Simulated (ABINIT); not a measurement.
A series of runs on ZnSe (Stilleite).

The structure is cubic, space group F-43m (No. 216). Conventional cell: a = 5.668 Å, b = 5.668 Å, c = 5.668 Å, α = 90.00°, β = 90.00°, γ = 90.00°. Nearest to Zn lie 4 Se at 2.45 Å. Se has 4 Zn at 2.45 Å nearest. Farther neighbours and most contacts between anions are not listed.

```xyz
2
Lattice="0.0000 2.8338 2.8338 2.8338 0.0000 2.8338 2.8338 2.8338 0.0000" Properties=species:S:1:pos:R:3 pbc="T T T"
Zn    0.0000    0.0000    0.0000
Se    1.4169    1.4169    1.4169
```

The cell and positions come from the Crystallography Open Database and are kept as given unless a step says otherwise.

One G0W0 run on PBE (4×4×4 mesh, 119 bands, screening to 130.6 eV, Godby-Needs plasmon pole) corrected all points of the mesh. The rows give the highest filled level at some of them and its correction, each set counted from its own valence top. Program: ABINIT 10.8.3.

```tsv
k point	PBE level (eV)	correction (eV)
(-0.250, 0.500, 0.250)	-2.658	-0.296
(0.500, 0.500, 0.000)	-2.182	-0.260
(0.500, 0.250, 0.000)	-1.587	-0.193
(0.250, 0.250, 0.000)	-1.247	-0.151
(0.250, 0.000, 0.000)	-0.4757	-0.059
Γ	0	0.000
```

Fit the values against the PBE level by a straight line and predict the withheld point, (-0.250, 0.250, 0.000) (PBE level = -0.908). How good is the prediction?

Least squares: the means are x = -1.359 and y = -0.160 eV; Σ(x − x̄)(y − ȳ) = 0.5732 and Σ(x − x̄)² = 5.058, so the slope is 0.1133.

correction: -0.006 +0.1133 x eV, with an r.m.s. residual of 0.007 eV. It predicts -0.109 eV; the run gave -0.112 eV, a miss of −0.003 eV, 1 % of the range of the series. The prediction is good.

A rigid shift has slope zero. Here the highest filled band is stretched by 11.3 %, and over these points the correction spans 0.30 eV.

Limits: not at the basis limit; no spin-orbit coupling; coarse k mesh.

Measured cost of this study's runs, whether or not they are used above (ABINIT, PBE, ZnSe, 2 atoms, cutoff 48 Ha), all on 4 MPI ranks of Arm Neoverse V1, shared host:

| run | k-mesh | bands | screening cutoff | frequencies | wall time |
| --- | --- | --- | --- | --- | --- |
| SCF | 6×6×6 | – | – | – | 28 s |
| states at fixed density | 4×4×4 | 129 | – | – | 38 s |
| screening | 4×4×4 | 119 | 4.8 Ha | plasmon pole | 51 s |
| G0W0 self-energy | 4×4×4 | 119 | 4.8 Ha | plasmon pole | 2.8 min |

Each time is that of one step. Some steps read the files of earlier runs, which need not all be listed here.

[Paths, hosts, dates, memory and timing lines, banners, echoed tables and standing remarks are left out of the program output.]

[Logs are printed without paths, hosts, clocks, repeated set-up lines and the standing remarks that a program may print on its own settings, such as how far it seeks lower states.]

[Runs of the session that timed out or met a known fault of the program may be left out.]

[Hosts, paths, dates, database ids (printed as entryN), source tags and the programs' standing remarks are cut or masked in the printed files.]

[G0W0 gaps are taken among the corrected bands and points alone; a level outside them can change the order at an edge.]

[Where the unnamed code stands beside ABINIT at settings called matched, ABINIT's density can come from a denser mesh and the files from another edition; pairs whose starting gaps differed by over 0.03 eV were left out, so agreement reads better than it is.]
